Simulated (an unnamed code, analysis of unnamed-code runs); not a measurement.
Computed results, one entry a study.

**VSO5 (P4/n): a line between two V sites for an added hole**

The cell holds 56 atoms: 8 V, 8 S and 40 O. Its edges and angles: a = 8.878 Å, b = 8.878 Å, c = 8.087 Å, α = 90.0°, β = 90.0°, γ = 90.0°. It derives from VSO5 (space group P4/n). Nearest the centre at fractional (0.750, 0.750, 0.440): O14 at 0.54 Å, V4 at 2.10 Å, V32 at 2.14 Å, O40 at 2.56 Å, O48 at 2.56 Å, O38 at 2.56 Å, O46 at 2.57 Å, O12 at 3.07 Å. The cell carries charge +1.

- method: plane-wave PAW DFT, PBEsol+U; relaxation of all atoms of a supercell at fixed charge in a uniform background (and 3 further levels or steps)
- program: the unnamed code and analysis of the unnamed code runs 0.2.0
- settings of one run: cutoff 420 eV, 1×1×1 k-mesh, smearing width 0.01 eV, sites (31, 3), host order antiferromagnetic in the unit cell, high spin, cell from the host's, relaxed in a run of its own, Hubbard terms V d U_eff 5 eV
- cost: 14 runs, 6.2 min in all on 8 threads of Arm Neoverse N1, shared host (the runs of this entry)
- notes: The cell carries charge +1 in a uniform background. The run is spin-polarised, with a total moment of 1.00 μB a cell (absolute 10.35). One k-point samples the zone, so gaps and level spacings can miss the band edges. A straight line need not be the lowest path, so the true barrier at this U can be lower, or higher if the ends can still break their symmetry. The magnetic order was assumed and need not be the ground state. The total moment is locked, so a carrier of the other spin direction was not tried. What this leaves open: sampling at the zone centre alone can move energies of charged and open-shell states by tenths of an eV or more in cells of this size; the images are only 8.1 Å apart; gap and trapping depend on the U chosen (V d 5.0 eV).
- barrier forward: 0.32 eV
- barrier backward: 0.32 eV
- distance of the two sites without the carrier: 4.04 Å
- carrier at the midpoint: on one site

On this line the hole must cross 0.32 eV to hop 4.04 Å; both ends have the same energy within 0.005 eV. At the midpoint the lowest state found keeps the carrier on one site.

[Hosts, paths, dates, database ids (printed as entryN), source tags and the programs' standing remarks are cut or masked in the printed files.]
